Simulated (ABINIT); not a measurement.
Two runs on KZnF3 (Pm-3m).

The structure is cubic, space group Pm-3m (No. 221). Conventional cell: a = 4.050 Å, b = 4.050 Å, c = 4.050 Å, α = 90.00°, β = 90.00°, γ = 90.00°. K has 12 F at 2.86 Å nearest. Zn has 6 F at 2.03 Å nearest. Nearest to F lie 2 Zn at 2.03 Å and 4 K at 2.86 Å. Farther neighbours and most contacts between anions are not listed.

```xyz
5
Lattice="4.0500 0.0000 0.0000 0.0000 4.0500 0.0000 0.0000 0.0000 4.0500" Properties=species:S:1:pos:R:3 pbc="T T T"
K     0.0000    0.0000    0.0000
Zn    2.0250    2.0250    2.0250
F     2.0250    2.0250    0.0000
F     0.0000    2.0250    2.0250
F     2.0250    0.0000    2.0250
```

The cell and positions come from the Crystallography Open Database and are kept as given unless a step says otherwise.

The first (ABINIT, G0W0 on LDA, norm-conserving files, 2×2×2 mesh, 69 bands, screening to 106.1 eV, Godby-Needs plasmon pole) moved the gap on the mesh from 3.74 eV to 7.91 eV.

**Question.** What gap does the second give (ABINIT, evGW on LDA, norm-conserving files, 2×2×2 mesh, 69 bands, screening to 106.1 eV, Godby-Needs plasmon pole, carried to self-consistency)?

9.52 eV, that is +1.61 eV from the first. Updating W too weakens the screening and widens the gap further.

The 2×2×2 mesh is coarse for this cell, which bears on the long-range parts of exchange and screening.

This is the ideal cubic cell; many perovskites, halides above all, are cubic only on average, and local tilts or off-centring can widen the gap.

Measured cost of this study's runs, whether or not they are used above (ABINIT, LDA, KZnF3, 5 atoms, cutoff 36 Ha), all on 4 MPI ranks of Arm Neoverse V1, shared host:

| run | k-mesh | bands | screening cutoff | frequencies | runs | wall time |
| --- | --- | --- | --- | --- | --- | --- |
| SCF | 6×6×6 | – | – | – | 1 | 43 s |
| states at fixed density | 2×2×2 | 75 | – | – | 1 | 20 s |
| screening | 2×2×2 | 69 | 3.9 Ha | plasmon pole | 1 | 8.3 s |
| G0W0 self-energy | 2×2×2 | 69 | 3.9 Ha | plasmon pole | 1 | 5.1 s |
| screening, one cycle | 2×2×2 | 69 | 3.9 Ha | plasmon pole | 7 | 4.7 to 6.9 s each |
| evGW self-energy, one cycle | 2×2×2 | 69 | 3.9 Ha | plasmon pole | 4 | 20 s each |

Each time is that of one step. Some steps read the files of earlier runs, which need not all be listed here.

[Paths, hosts, dates, memory and timing lines, banners, echoed tables and standing remarks are left out of the program output.]

[Logs are printed without paths, hosts, clocks, repeated set-up lines and the standing remarks that a program may print on its own settings, such as how far it seeks lower states.]

[Runs of the session that timed out or met a known fault of the program may be left out.]

[Hosts, paths, dates, database ids (printed as entryN), source tags and the programs' standing remarks are cut or masked in the printed files.]

[G0W0 gaps are taken among the corrected bands and points alone; a level outside them can change the order at an edge.]

[Where the unnamed code stands beside ABINIT at settings called matched, ABINIT's density can come from a denser mesh and the files from another edition; pairs whose starting gaps differed by over 0.03 eV were left out, so agreement reads better than it is.]
